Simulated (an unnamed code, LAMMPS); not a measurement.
# Liquid mixture of pyrrole and H2O at 300 K (194 atoms): a short ab initio trajectory

Aim: follow liquid mixture of pyrrole and H2O at 300 K (194 atoms) for a short time with forces from DFT, then look at structure and electrons in the last frame.

Method: Kohn-Sham DFT, PBE+D4, PAW (set soft_2), plane waves, in the unnamed code.

## 1. The starting structure

The cell holds 194 atoms: 20 C, 5 N, 121 H and 48 O. Its edges and angles: a = 12.622 Å, b = 12.622 Å, c = 12.622 Å, α = 90.0°, β = 90.0°, γ = 90.0°. 5 pyrrole, 48 H2O placed at random, at 0.991 g/cm³; overlaps pushed apart, then 10 ps at 450 K with MMFF94 bonds, angles, torsions, charges and radii (Halgren, J. Comput. Chem. 17, 490 (1996)) in harmonic and 12-6 forms; SPC/E water (Berendsen, Grigera and Straatsma, J. Phys. Chem. 91, 6269 (1987)). Snapshot after 20 ps at 300 K and fixed volume.

Limits known from the start: The network of contacts between molecules at the start is that of the classical potential that made the cell. The density was typed from a rule of thumb and may lie off the real one at this temperature. Sampling is at Γ alone, for a cell whose shortest periodic width is 13 Å.

## 2. The classical run that made the cell

A classical potential supplies the starting structure, since it reaches far longer times than DFT.

This step: classical MD, MMFF94 bonds, angles, torsions, charges and radii (Halgren, J. Comput. Chem. 17, 490 (1996)) in harmonic and 12-6 forms; SPC/E water (Berendsen, Grigera and Straatsma, J. Phys. Chem. 91, 6269 (1987)) (LAMMPS 22 Jul 2025 - Update 4).

in.lmp reads:

```
# liquid mixture of pyrrole and H2O
units real
atom_style full
boundary p p p
bond_style harmonic
angle_style harmonic
dihedral_style opls
improper_style harmonic
special_bonds lj 0 0 0.5 coul 0 0 0.75
read_data data.lmp
neigh_modify delay 0 every 1 check yes one 4000
comm_modify cutoff 12.0
timestep 0.5
thermo_style custom step time temp pe press density
thermo_modify norm yes
# push overlapping molecules apart
pair_style soft 2.6
pair_coeff * * 0.0
variable a equal ramp(1,60)
fix ad all adapt 1 pair soft a * * v_a
velocity all create 450 835207 mom yes dist gaussian
fix lim all nve/limit 0.03
fix lan all langevin 450 450 50 835208 zero yes
thermo 1000
run 3000 post no
unfix ad
pair_style lj/cut/coul/long 9.0
pair_modify mix arithmetic tail yes
pair_coeff 1 1 0.0678 3.5860   # C
pair_coeff 2 2 0.0721 3.4070   # N
pair_coeff 3 3 0.0216 2.5400   # H
pair_coeff 4 4 0.0100 1.2000   # H
pair_coeff 5 5 0.1553 3.1660   # O
pair_coeff 6 6 0.0000 1.0000   # H
# [... 19 lines left out ...]
compute msd all msd com yes
thermo 5000
fix md all nvt temp 300 300 100
run 20000 post no
print "== T300: mean square displacement over the hold $(c_msd[4]:%.2f) A^2"
unfix md
uncompute msd
write_dump all custom T300.dump id type xs ys zs modify sort id
```

Launch:

```bash
lmp -in in.lmp -log none -nocite
```

Numbers of over 12 decimals in the logs are rounded to 6 here.

Output:

```text
LAMMPS (22 Jul 2025 - Update 4)
Reading data file ...
  orthogonal box = (0 0 0) to (12.62234 12.62234 12.62234)
  194 atoms
  orthogonal box = (0 0 0) to (12.62234 12.62234 12.62234)
  146 bonds
  123 angles
  100 dihedrals
  20 impropers
   Step          Time           Temp          PotEng         Press         Density
         0   0              450            0.18620302     7973.8256      0.99100082
      1000   500            396.43575      1.0539661      35046.646      0.99100082
      2000   1000           446.34575      0.87928865     27671.458      0.99100082
      3000   1500           428.68208      0.82033117     39027.179      0.99100082
PPPM initialization ...
  G vector (1/distance) = 0.30228773
  grid = 8 8 8
  estimated relative force accuracy = 4.9442977e-05
   Step          Time           Temp          PotEng         Press         Density
[... 14 lines left out ...]
      2000   1000           469.91196     -1.9897957      3278.1656      0.99100082
   Step          Time           Temp          PotEng         Press         Density
      2000   1000           625.46902     -2.4336065      679.6711       0.99100082
[... 5 lines left out ...]
   Step          Time           Temp          PotEng         Press         Density
[... 4 lines left out ...]
   Step          Time           Temp          PotEng         Press         Density
[... 2 lines left out ...]
     25000   24000          314.32885     -2.6379987     -1565.8375      0.99100082
     30000   29000          284.50409     -2.5458445     -1720.713       0.99100082
     35000   34000          305.78974     -2.7609528     -3218.1727      0.99100082
     37000   36000          327.91346     -2.6127215      3564.4335      0.99100082
== T300: mean square displacement over the hold 16.92 A^2
```

The input also reads data.lmp (atoms, bonds and types; not printed here).

## 3. Single point at the start

The forces at the start show how far the geometry lies from a minimum of this functional.

input.yaml reads:

```yaml
crystal:
  lattice:
    - [12.62234, 0.0, 0.0]
    - [0.0, 12.62234, 0.0]
    - [0.0, 0.0, 12.62234]
  atoms:
    - { symbol: C, position: [0.2473, 0.14213, 0.24994] }
    - { symbol: C, position: [0.26365, 0.21132, 0.16099] }
    - { symbol: C, position: [0.20485, 0.1699, 0.0777] }
    - { symbol: "N", position: [0.15482, 0.07784, 0.1138] }
    - { symbol: C, position: [0.17568, 0.0677, 0.21666] }
    - { symbol: H, position: [0.28422, 0.1475, 0.33135] }
    - { symbol: H, position: [0.30381, 0.28453, 0.15982] }
    - { symbol: H, position: [0.2026, 0.19553, 0.99554] }
    - { symbol: H, position: [0.11194, 0.02142, 0.07746] }
    - { symbol: H, position: [0.14901, 0.99903, 0.26017] }
    - { symbol: C, position: [0.10335, 0.80648, 0.35168] }
    - { symbol: C, position: [0.00985, 0.85054, 0.31002] }
    - { symbol: C, position: [0.93468, 0.77572, 0.32535] }
    - { symbol: "N", position: [0.97383, 0.70212, 0.39068] }
    - { symbol: C, position: [0.07763, 0.71817, 0.40992] }
    - { symbol: H, position: [0.17695, 0.83865, 0.34473] }
    - { symbol: H, position: [0.99938, 0.92545, 0.26909] }
    - { symbol: H, position: [0.85031, 0.76002, 0.30014] }
    - { symbol: H, position: [0.92838, 0.64007, 0.41688] }
    - { symbol: H, position: [0.12225, 0.66338, 0.45667] }
    - { symbol: C, position: [0.4622, 0.96075, 0.26115] }
    - { symbol: C, position: [0.56641, 0.99305, 0.27132] }
    - { symbol: C, position: [0.62658, 0.90319, 0.2865] }
    - { symbol: "N", position: [0.56031, 0.81858, 0.29101] }
    - { symbol: C, position: [0.46163, 0.85611, 0.28278] }
    - { symbol: H, position: [0.38969, 0.00352, 0.24247] }
    - { symbol: H, position: [0.58794, 0.07327, 0.25285] }
    - { symbol: H, position: [0.71187, 0.88813, 0.29135] }
    - { symbol: H, position: [0.58391, 0.7396, 0.28937] }
    - { symbol: H, position: [0.39762, 0.80168, 0.27675] }
    - { symbol: C, position: [0.11276, 0.18514, 0.58123] }
    - { symbol: C, position: [0.00543, 0.21497, 0.58788] }
    [... 156 atom lines left out ...]
    - { symbol: O, position: [0.27145, 0.61211, 0.67123] }
    - { symbol: H, position: [0.33846, 0.58191, 0.64166] }
    - { symbol: H, position: [0.20937, 0.57328, 0.64099] }
    - { symbol: O, position: [0.40285, 0.07324, 0.62245] }
    - { symbol: H, position: [0.40786, 0.13923, 0.666] }
    - { symbol: H, position: [0.38121, 0.01266, 0.6687] }
kpoints:
  mp_grid: { grid: [1, 1, 1] }
hamiltonian:
  xc: pbe
  dispersion: d4
scf:
  occupations: { method: gaussian, width: 0.025 }
output:
  forces: true
  stress: true
```

Launch:

```bash
dft run input.yaml --threads 4 --pin off --max-ram 8192MiB --backend cpu --events-out ev --progress --plain --runs-dir out
```

Output:

```text
Engine: dft, aarch64-unknown-linux-gnu
Pseudopotentials: kind: paw
Pseudopotential: C, paw, valence charge 4, recommended cutoff 420 eV (normal), C.paw
Pseudopotential: N, paw, valence charge 5, recommended cutoff 420 eV (normal), N.paw
Pseudopotential: H, paw, valence charge 1, recommended cutoff 420 eV (normal), H.paw
Pseudopotential: O, paw, valence charge 6, recommended cutoff 420 eV (normal), O.paw
Functional definition: PBE
  parameter kappa = 0.804
  parameter beta = 0.066725
  exchange = pbe_x(kappa = kappa, mu = beta*pi^2/3)
  correlation = pbe_c(beta = beta)
Crystal: 194 atoms, lattice volume = 2011.035 Å³
Basis set: ecut = 420 eV, 39127 PW (Γ), exchange–correlation on 180×180×180 points (8 copies of the dense FFT grid, shifted against one another)
Bands: 451, of which v1, the nominal top of the filled ones, is band 257 counted from 1 (256 counted from 0)
Symmetry: 1 space group operations
Space group: P1 (ITA 1), of the structure as read, at distance tolerance 1.3e-4 Å
k-points: 1
Non-local potential: C, projectors of the file, l = 0: 2, l = 1: 2, l = 2: 1
Non-local potential: N, projectors of the file, l = 0: 2, l = 1: 2, l = 2: 1
Non-local potential: H, projectors of the file, l = 0: 2, l = 1: 1
Non-local potential: O, projectors of the file, l = 0: 2, l = 1: 2, l = 2: 1
PAW form: soft (Blöchl's): semilocal exchange-correlation on the pseudo side does not see the compensation charge
PAW one-centre angular grid: C, 110 points (default); XC on 64 Gauss nodes
PAW one-centre angular grid: N, 110 points (default); XC on 64 Gauss nodes
PAW one-centre angular grid: H, 110 points (default); XC on 64 Gauss nodes
PAW one-centre angular grid: O, 110 points (default); XC on 64 Gauss nodes
Initial density: superposition of atomic densities (neutral atoms: chi_scale 0, normalization atom), corrected by the library's trained network
Initial wavefunctions: pseudopotential atomic-orbital guess
Functional: x = pbe(κ = 0.804, μ = 0.219515), c = pbe(β = 0.066725)
SCF iter   1: F=—  HF=-36120.118277 eV  |F-HF|=—  |Δ(HF+E_count)|=         —  Δρ=5.58e-3  dr2=1.25e0  ethr=1.77e-3  ⟨swp⟩=6.0  Hψ=2065  notcnv=0  defer=53
preconditioner: auto → Resta (q_TF=auto, 2.173 Å⁻¹)  ε∞=2.2  [insulator: Δε(μ)=3.645 eV  Ē_g=17.044 eV  σ=0.025 eV  W_gap=1.00  n_scr=364 (ndim 8)  ℏωp=18.8 eV  f_vac=0.256  D(μ)=0.00/eV (n_scr^D=0)  ε∞_Penn≈2.2]
SCF iter   2: F=—  HF=-36119.727768 eV  |F-HF|=—  |Δ(HF+E_count)|=   3.91e-1  Δρ=2.77e-3  dr2=2.47e-1  ethr=2.43e-4  ⟨swp⟩=2.0  Hψ=710  notcnv=0  defer=190
SCF iter   3: F=—  HF=-36119.640526 eV  |F-HF|=—  |Δ(HF+E_count)|=   8.72e-2  Δρ=1.29e-3  dr2=5.83e-2  ethr=4.81e-5  ⟨swp⟩=3.0  Hψ=493  notcnv=0  defer=37
automatic band count: iteration 3 solves 298 bands in place of 451: the levels show a gap, and the empty bands left out lie too high to hold charge; the band table lists the bands solved (type scf.n_extra_bands for more)
SCF iter   4: F=—  HF=-36119.623621 eV  |F-HF|=—  |Δ(HF+E_count)|=   1.69e-2  Δρ=4.89e-4  dr2=6.90e-3  ethr=1.13e-5  ⟨swp⟩=2.0  Hψ=576  notcnv=0  defer=37
SCF iter   5: F=—  HF=-36119.622638 eV  |F-HF|=—  |Δ(HF+E_count)|=   9.82e-4  Δρ=1.76e-4  dr2=6.19e-4  ethr=1.34e-6  ⟨swp⟩=2.0  Hψ=490  notcnv=0  defer=37
SCF iter   6: F=—  HF=-36119.622749 eV  |F-HF|=—  |Δ(HF+E_count)|=   1.10e-4  Δρ=1.06e-4  dr2=2.24e-4  ethr=1.20e-7  ⟨swp⟩=2.0  Hψ=518  notcnv=0  defer=37
SCF iter   7: F=—  HF=-36119.622740 eV  |F-HF|=—  |Δ(HF+E_count)|=   8.27e-6  Δρ=1.91e-5  dr2=6.84e-6  ethr=4.37e-8  ⟨swp⟩=2.0  Hψ=518  notcnv=0  defer=37
SCF iter   8: F=—  HF=-36119.623255 eV  |F-HF|=—  |Δ(HF+E_count)|=   5.15e-4  Δρ=9.29e-6  dr2=1.88e-6  ethr=1.33e-9  ⟨swp⟩=3.0  Hψ=519  notcnv=0  defer=37
SCF iter   9: F=—  HF=-36119.623255 eV  |F-HF|=—  |Δ(HF+E_count)|=   1.15e-7  Δρ=2.45e-6  dr2=1.19e-7  ethr=3.65e-10  ⟨swp⟩=2.0  Hψ=513  notcnv=0  defer=37
SCF iter  10: F=-36119.623255 eV  HF=-36119.623255 eV  |F-HF|=9.32e-9  |Δ(HF+E_count)|=   6.91e-8  Δρ=1.02e-6  dr2=2.15e-8  ethr=1.95e-11  ⟨swp⟩=4.0  Hψ=1010  notcnv=0
SCF 1 converged in 10 iterations: F = -36119.623255 eV  dr2 = 2.15e-8
  greatest PAW one-centre occupation: 0.863 electrons in one spin orbital (limit 2), on the O atom at site 155 (counted from 0), in its partial waves of l = 0
SCF converged after 10 iterations
Free energy (F): -36119.623255 eV
Harris-Foulkes:  -36119.623255 eV  (|F-HF|=9.32e-9)
Internal energy: -36119.623255 eV  (E = F + TS)
E sigma→0 (E₀):  -36119.623255 eV
Fermi energy:    0.836240 eV
--- Per-component energies (eV) ---
  E_band       = -4699.488866
  E_kinetic    = 12522.250347
  E_local      = -40137.440002  (includes V_loc(G=0)·N_el)
  E_nonlocal   = 3292.200884
  E_hartree    = 14550.716242
  E_xc         = -5833.996139
  E_vxc        = -7416.297709  (∫ρ·V_xc dr)
  E_paw        = -10306.407282  (= ΣΔE_a)
  E_vpaw       = -2061.604420  (= ΣTr[D̂ρ^β])
  E_aug_tail   = -0.024551  (compensation charges beyond the density's cutoff)
  E_ewald      = -10200.066377
  E_disp       = -6.856377  (pairwise vdW)
  E_smearing   = -0.000000  (= −TS)
  E_closure    = -0.000000  (closes the sum)
  Σ components = -36119.623255   (vs F -36119.623255, Δ=0.00e0)
--- Forces (eV/Å), atoms counted from 1 ---
  atom   1  C      0.58166246     1.30543045     0.99998345
  atom   2  C     -0.96619207    -1.29316298     0.04593558
  atom   3  C      0.05564838    -0.54803871    -0.06604676
  atom   4  N      0.49211857     1.57525604    -0.57478573
  atom   5  C      0.53685890    -1.44744395     1.69596549
  atom   6  H     -0.68027047    -0.02672470    -1.15937018
  atom   7  H      0.86970979     0.78498635    -0.14249182
  atom   8  H     -0.17150810    -0.11132154     0.13333885
  atom   9  H     -0.60980867     0.01583274    -0.77970231
  atom  10  H     -0.11238176    -0.10566878    -0.01705203
  atom  11  C     -1.08120166     0.17032363     1.23386623
  atom  12  C      0.39911495     0.78830249    -1.26924900
  atom  13  C     -3.73836054    -0.24127901    -0.07374210
  atom  14  N     -1.01692063    -2.36283656     0.82441661
[...]
atom 193  H     -0.45622757    -1.48484553    -0.01635858
  atom 194  H      0.23030664     1.33464915    -0.34681248
  max |Σ_I F_I| component: 5.10e-5 eV/Å
--- Stress (GPa, compression-positive) ---
       -0.840283       0.856763      -0.230327
        0.856763      -0.548224       0.526496
       -0.230327       0.526496      -1.935994
  P = ⅓ Tr σ = -1.1082 GPa (-11.082 kbar)
```

Run time: 20 s. Hardware: 4 threads of Arm Neoverse V2, shared host; peak memory 2.7 GiB.

Numbers from this run:

| Item | Value |
| --- | --- |
| free energy | -36119.6233 eV |
| free energy per atom | -186.1836 eV/atom |
| SCF cycles | 10 |
| pressure | -1.108 GPa |
| r.m.s. force component | 0.6525 eV/Å |
| longest force | 3.747 eV/Å |
| Fermi energy | 0.8362 eV |

The r.m.s. force component of 0.65 eV/Å and the pressure of -1.1 GPa set the starting point.

Length of the force by element:

```csv
element,coordination,atoms,mean length of the force (eV/Å),spread,least,most
C,all,20,1.70,0.859,0.450,3.75
H,all,121,0.965,0.373,0.155,2.82
N,all,5,1.97,0.509,1.36,2.70
O,all,48,0.662,0.285,0.165,1.47
```

(Part 1 of 2 ends here.)

[Logs are printed without paths, hosts, clocks, repeated set-up lines and the standing remarks that a program may print on its own settings, such as how far it seeks lower states.]

[Hosts, paths, dates, database ids (printed as entryN), source tags and the programs' standing remarks are cut or masked in the printed files.]

[The MMFF94 radii named for the starting cell were scaled by 0.96; in molecules described by MMFF94, hydrogen bound to N, O or S took a small fixed 12-6 site in their place.]
